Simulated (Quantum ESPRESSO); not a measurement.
# Te2Pt (Moncheite): phonons by level of theory, part 4 of 4

Wanted: the same phonon run on Te2Pt (Moncheite) at several levels.

Quantum ESPRESSO 7.5; DFT LDA, scalar-relativistic, plane waves, GBRV ultrasoft pseudopotentials.

So far, frequency from the forces (cm⁻¹): step 11 (a frozen mode, PBE, GBRV ultrasoft) 165; step 12 (mode 4) 100.

The database entry behind the starting cell differs from later determinations by our own check (about 0.4 % short, ideal inner coordinate), so it need not match the best structure at ambient conditions.

### 15. Linear response at Γ, PBEsol, GBRV ultrasoft

Level of this step: DFT PBEsol, scalar-relativistic, plane waves, GBRV ultrasoft pseudopotentials (Quantum ESPRESSO).

It starts from a fresh copy of the ground state of step 14.

ph.in reads:

```
phonons
&INPUTPH
  prefix       = 'x'
  outdir       = './tmp'
  fildyn       = 'g.dyn'
  tr2_ph       = 1.0d-18
  alpha_mix(1) = 0.4
  nmix_ph      = 8
/
0.000000000000 0.000000000000 0.000000000000
```

The run is started by

```sh
$ OMP_NUM_THREADS=1 mpirun -n 4 ph.x -nk 4 -in ph.in > ph.out
```

Log:

```text
[banners, grids, parts of the stress and lines that vanish by symmetry left out]
[banner, memory and clock lines left out]
Program PHONON v.7.5

[...]
Exchange-correlation= PBESOL
                           (   1   4  10   8   0   0   0)
[...]
kinetic-energy cut-off    =      40.0000  Ry
     charge density cut-off    =     240.0000  Ry
     convergence threshold     =      1.0E-18
[...]
Exchange-correlation= PBESOL
                           (   1   4  10   8   0   0   0)
[...]
q = (   0.0000000   0.0000000   0.0000000 )
     13 Sym.Ops. (with q -> -q+G )
     G cutoff =  357.1083  (  30833 G-vectors)     FFT grid: ( 40, 40, 48)
     G cutoff =  238.0722  (  16779 G-vectors)  smooth grid: ( 32, 32, 40)
     number of k points=   131  Marzari-Vanderbilt smearing, width (Ry)=  0.0200
[...]
Mode symmetry, D_3d (-3m)  point group:
[...]
Representation #   1 mode #   1
[...]
End of self-consistent calculation
[...]
Convergence has been achieved
     Representation #   6 modes #   8   9
[...]
End of self-consistent calculation
     Convergence has been achieved
[...]
q = (    0.000000000   0.000000000   0.000000000 )
[...]
freq (    1) =      -0.243036 [THz] =      -8.106821 [cm-1]
     freq (    2) =      -0.243036 [THz] =      -8.106821 [cm-1]
     freq (    3) =      -0.241128 [THz] =      -8.043154 [cm-1]
     freq (    4) =       3.200526 [THz] =     106.758052 [cm-1]
     freq (    5) =       3.200526 [THz] =     106.758052 [cm-1]
     freq (    6) =       4.601257 [THz] =     153.481408 [cm-1]
     freq (    7) =       4.894131 [THz] =     163.250623 [cm-1]
     freq (    8) =       5.195139 [THz] =     173.291182 [cm-1]
     freq (    9) =       5.195139 [THz] =     173.291182 [cm-1]
[...]
Mode symmetry, D_3d (-3m)  point group:
     freq (   1-   2) =         -8.1  [cm-1]   --> E_u  L_3'       I
     freq (   3-   3) =         -8.0  [cm-1]   --> A_2u L_2'       I
     freq (   4-   5) =        106.8  [cm-1]   --> E_g  L_3        R
     freq (   6-   6) =        153.5  [cm-1]   --> A_1g L_1        R
     freq (   7-   7) =        163.3  [cm-1]   --> A_2u L_2'       I
     freq (   8-   9) =        173.3  [cm-1]   --> E_u  L_3'       I
```

Elapsed: 8.9 min, on 4 MPI ranks of Arm Neoverse V2, shared host; 35 min of CPU time.

Read from the output:

```yaml
largest_acoustic_frequency_at_the_zone_centre_before_the_sum_rule: -8.11 cm⁻¹
highest_optical_zone_centre_mode_no_lo_to_term: 173.3 cm⁻¹
lowest_optical_zone_centre_mode: 106.8 cm⁻¹
```

The acoustic modes at Γ come out as far as 8.1 cm⁻¹ from zero, where they should vanish, a small numerical error.

### 16. Zone-centre analysis, PBEsol, GBRV ultrasoft

dynmat.in reads:

```
&INPUT
  fildyn = 'g.dyn'
  asr    = 'crystal'
  fileig = 'dynmat.eig'
/
```

The run is started by

```sh
$ dynmat.x -in dynmat.in > dynmat.out
```

Log:

```text
[banners, grids, parts of the stress and lines that vanish by symmetry left out]
[banner, memory and clock lines left out]
Program DYNMAT v.7.5

     Reading Dynamical Matrix from file g.dyn
     ...Force constants read
     ...epsilon and Z* not read (not found on file)
     Acoustic Sum Rule: || Z*(ASR) - Z*(orig)|| =    0.000000E+00
     Acoustic Sum Rule: ||dyn(ASR) - dyn(orig)||=    2.859178E-03
     A direction for q was not specified:TO-LO splitting will be absent

     Polarizability (A^3 units)
     multiply by 1.000000 for Clausius-Mossotti correction
         0.000000    0.000000    0.000000
         0.000000    0.000000    0.000000
         0.000000    0.000000    0.000000

     IR activities are in (D/A)^2/amu units

# mode   [cm-1]    [THz]      IR
    1     -0.00   -0.0000    0.0000
    2      0.00    0.0000    0.0000
[...]
8    173.20    5.1923    0.0000
    9    173.20    5.1923    0.0000

[end of the log left out, with the tail of the file of modes that dynmat.x writes under the same name]
```

Wall time 0.47 s (1 thread).

Numbers from this step:

```
highest optical zone-centre mode (no LO-TO term) : 173.2 cm⁻¹
```

Unit eigenvectors of the mass-weighted matrix after the sum rule; no LO-TO term. Modes at Γ, with each element's share of the kinetic energy:

```tsv
mode	frequency (cm⁻¹)	symmetry	Te %	Pt %
1	0.0	acoustic	57	43
2	0.0	acoustic	57	43
3	0.0	acoustic	57	43
4	106.8	Eg	100	0
5	106.8	Eg	100	0
6	153.5	A1g	100	0
7	163.2	A2u	43	57
8	173.2	Eu	43	57
9	173.2	Eu	43	57
```

With PBEsol and GBRV ultrasoft the highest optical mode lies at 173 cm⁻¹, -2.1 % from the first level, in a cell 1.9 % larger.

### 17. Check by a frozen phonon, PBEsol, GBRV ultrasoft

The atoms are moved along one mode, by 0.015 Å at most in any Cartesian component, and the restoring forces give its frequency without the response code: a check of the response kernel of this functional.

frozen.in reads:

```
&CONTROL
  calculation = 'scf'
  prefix      = 'x'
  outdir      = './tmp'
  pseudo_dir  = './pseudo'
  tprnfor     = .true.
/
&SYSTEM
  ibrav       = 4
  celldm(1)   = 7.66433086
  celldm(3)   = 1.26017783
  nat         = 3
  ntyp        = 2
  ecutwfc     = 40.0
  ecutrho     = 240.0
  occupations = 'smearing'
  smearing    = 'mv'
  degauss     = 0.02
/
&ELECTRONS
  conv_thr         = 1.0d-11
  mixing_beta      = 0.7
  electron_maxstep = 100
/
ATOMIC_SPECIES
 Te    127.6000  Te.upf
 Pt    195.0840  Pt.upf
ATOMIC_POSITIONS crystal
 Te     0.331067796   0.663401789   0.265198048
 Te     0.664401129   0.330068455   0.734801952
 Pt     0.002963474   0.004270564   0.000000000
K_POINTS automatic
 12 12 8 0 0 0
```

The run is started by

```sh
$ OMP_NUM_THREADS=1 mpirun -n 4 pw.x -nk 4 -in frozen.in > frozen.out
```

Log:

```text
[banners, grids, parts of the stress and lines that vanish by symmetry left out]
[banner, memory and clock lines left out]
Program PWSCF v.7.5

[...]
kinetic-energy cutoff     =      40.0000  Ry
     charge density cutoff     =     240.0000  Ry
     scf convergence threshold =      1.0E-11
[...]
Exchange-correlation= SLA  PW   PSX  PSC
                           (   1   4  10   8   0   0   0)
[...]
number of k points=   580  Marzari-Vanderbilt smearing, width (Ry)=  0.0200
[...]
End of self-consistent calculation
[...]
the Fermi energy is    11.0188 ev
!    total energy              =    -263.50346845 Ry
[...]
convergence has been achieved in  13 iterations
[...]
atom    1 type  1   force =     0.00134291    0.00645090    0.00028565
     atom    2 type  1   force =     0.00148061    0.00615872   -0.00027797
     atom    3 type  2   force =    -0.00282352   -0.01260963   -0.00000768
     Total force =     0.015833     Total SCF correction =     0.000006

     XML data file, charge density, pseudopotentials, collected wavefunctions
```

Elapsed: 77 s, on 4 MPI ranks; 5.1 min of CPU time.

Read from the output:

| Property | Result |
| --- | --- |
| frequency from the forces | 173.6 cm⁻¹ |
| frequency from linear response | 173.2 cm⁻¹ |

The forces give 173.6 cm⁻¹ against 173.2 cm⁻¹ from linear response after the sum rule.

### 18. Check by a frozen phonon, PBEsol, GBRV ultrasoft

The atoms are moved along one mode, by 0.015 Å at most in any Cartesian component, and the restoring forces give its frequency without the response code: a check of the response kernel of this functional.

frozen.in: that of step 17 with these lines changed.

```diff
@@ -28,5 +28,5 @@
 ATOMIC_POSITIONS crystal
- Te     0.331067796   0.663401789   0.265198048
- Te     0.664401129   0.330068455   0.734801952
- Pt     0.002963474   0.004270564   0.000000000
+ Te     0.338831691   0.670266548   0.265198048
+ Te     0.661168309   0.329733452   0.734801952
+ Pt     0.000000000   0.000000000   0.000000000
 K_POINTS automatic
```

Log:

```text
[banners, grids, parts of the stress and lines that vanish by symmetry left out]
[banner, memory and clock lines left out]
Program PWSCF v.7.5

[...]
kinetic-energy cutoff     =      40.0000  Ry
     charge density cutoff     =     240.0000  Ry
     scf convergence threshold =      1.0E-11
[...]
Exchange-correlation= SLA  PW   PSX  PSC
                           (   1   4  10   8   0   0   0)
[...]
2 Sym. Ops., with inversion, found
[...]
number of k points=   580  Marzari-Vanderbilt smearing, width (Ry)=  0.0200
[...]
End of self-consistent calculation
[...]
the Fermi energy is    11.0186 ev
!    total energy              =    -263.50364585 Ry
[...]
convergence has been achieved in  12 iterations
[...]
atom    1 type  1   force =    -0.00323118   -0.00265465    0.00026670
     atom    2 type  1   force =     0.00323118    0.00265465   -0.00026670
     atom    3 type  2   force =     0.00000000    0.00000000    0.00000000
     Total force =     0.005926     Total SCF correction =     0.000000

     XML data file, charge density, pseudopotentials, collected wavefunctions
```

Run time: 72 s. Hardware: 4 MPI ranks.

Numbers from this step:

```
frequency from the forces      : 108.1 cm⁻¹
frequency from linear response : 106.8 cm⁻¹
```

The forces give 108.1 cm⁻¹ against 106.8 cm⁻¹ from linear response after the sum rule.

### 19. The ladder

Crystal sum rule. Levels:

```tsv
functional	potentials	ecutwfc (Ry)	k mesh	volume (Å³/atom)	pressure (GPa)	gap (eV)	optical mode 1 (cm⁻¹)	optical mode 2 (cm⁻¹)	optical mode 3 (cm⁻¹)	optical mode 4 (cm⁻¹)	optical mode 5 (cm⁻¹)	optical mode 6 (cm⁻¹)	mean ε∞	CPU time (s)
LDA	GBRV ultrasoft	40	12x12x8	23.82	-0.16	0	109.4	109.4	157.8	166.4	176.8	176.8	–	2130
PBE	GBRV ultrasoft	40	12x12x8	25.82	-0.1	0	101.3	101.3	142.4	158.2	164.7	164.7	–	2371
PBEsol	GBRV ultrasoft	40	12x12x8	24.27	-0.15	0	106.8	106.8	153.5	163.2	173.2	173.2	–	2214
```

### 20. What came out

```yaml
space_group_after_relaxation: P-3m1
volume_per_atom: 23.8 Å³
highest_optical_zone_centre_mode_no_lo_to_term: 176.8 cm⁻¹
lowest_optical_zone_centre_mode: 109.4 cm⁻¹
imaginary_optical_modes_at_the_zone_centre_first_level_no_q_mesh_in_this_session: none
highest_listed_optical_mode_lda_with_gbrv_ultrasoft: 176.8 cm⁻¹
highest_listed_optical_mode_pbe_with_gbrv_ultrasoft: 164.7 cm⁻¹
highest_listed_optical_mode_pbesol_with_gbrv_ultrasoft: 173.2 cm⁻¹
```

**Reading.** Counted from their means, the levels span 8.1 % in volume and 7.1 % in the highest listed mode. Levels with a larger cell give a softer mode. At the LDA level the optical modes of Te2Pt (Moncheite) at the zone centre run from 109 to 177 cm⁻¹. Of the 6 optical modes, 3 are Raman active alone and 3 are infrared active alone; inversion symmetry keeps the two sets apart. These are harmonic frequencies at zero temperature: anharmonic shifts and linewidths and thermal expansion are left out. Spin-orbit coupling is left out, which can matter for the heavy elements here. In a metal the frequencies hang on the k mesh and the smearing, most of all near Kohn anomalies.

Computed beside measured:

| quantity | measured | LDA GBRV ultrasoft, Quantum ESPRESSO | PBE GBRV ultrasoft, Quantum ESPRESSO | PBEsol GBRV ultrasoft, Quantum ESPRESSO |
| --- | --- | --- | --- | --- |
| lattice constant a (Å) | 4.0257 | 4.033 (+0.2 %) | 4.103 (+1.9 %) | 4.056 (+0.7 %) |
| lattice constant c (Å) | 5.2235 | 5.074 (-2.9 %) | 5.313 (+1.7 %) | 5.111 (-2.2 %) |
| Raman mode, Eg (cm⁻¹) | 110 | 109 (-0.5 %) | 101 (-7.9 %) | 107 (-2.9 %) |
| Raman mode, A1g (cm⁻¹) | 157 | 158 (+0.5 %) | 142 (-9.3 %) | 154 (-2.2 %) |

Measured values from arxiv:1807.08227 (2018) and pmc:5557853 (2017).

How well it matches: The lattice constant a is off by +0.2 % at LDA GBRV ultrasoft, Quantum ESPRESSO: good agreement. The lattice constant c is off by -2.9 % at LDA GBRV ultrasoft, Quantum ESPRESSO: a clear miss. Of the levels listed, nearest comes PBE GBRV ultrasoft, Quantum ESPRESSO (+1.7 %). The Raman mode is off by -0.5 % at LDA GBRV ultrasoft, Quantum ESPRESSO: good agreement. The Raman mode is off by +0.5 % at LDA GBRV ultrasoft, Quantum ESPRESSO: good agreement. The grades are ours: good and fair within 0.7 and 1.5 % for the lattice constant a, 0.8 and 2 % for the lattice constant c and 3 and 7 % for the Raman mode. For lattice constants and Raman mode the calculation has a static lattice, without zero-point motion or thermal expansion.

[Host names and launcher messages were left out of these logs when they were recorded.]

[Logs are printed without paths, hosts, clocks, repeated set-up lines and the standing remarks that a program may print on its own settings, such as how far it seeks lower states.]

[Hosts, paths, dates, database ids (printed as entryN), source tags and the programs' standing remarks are cut or masked in the printed files.]
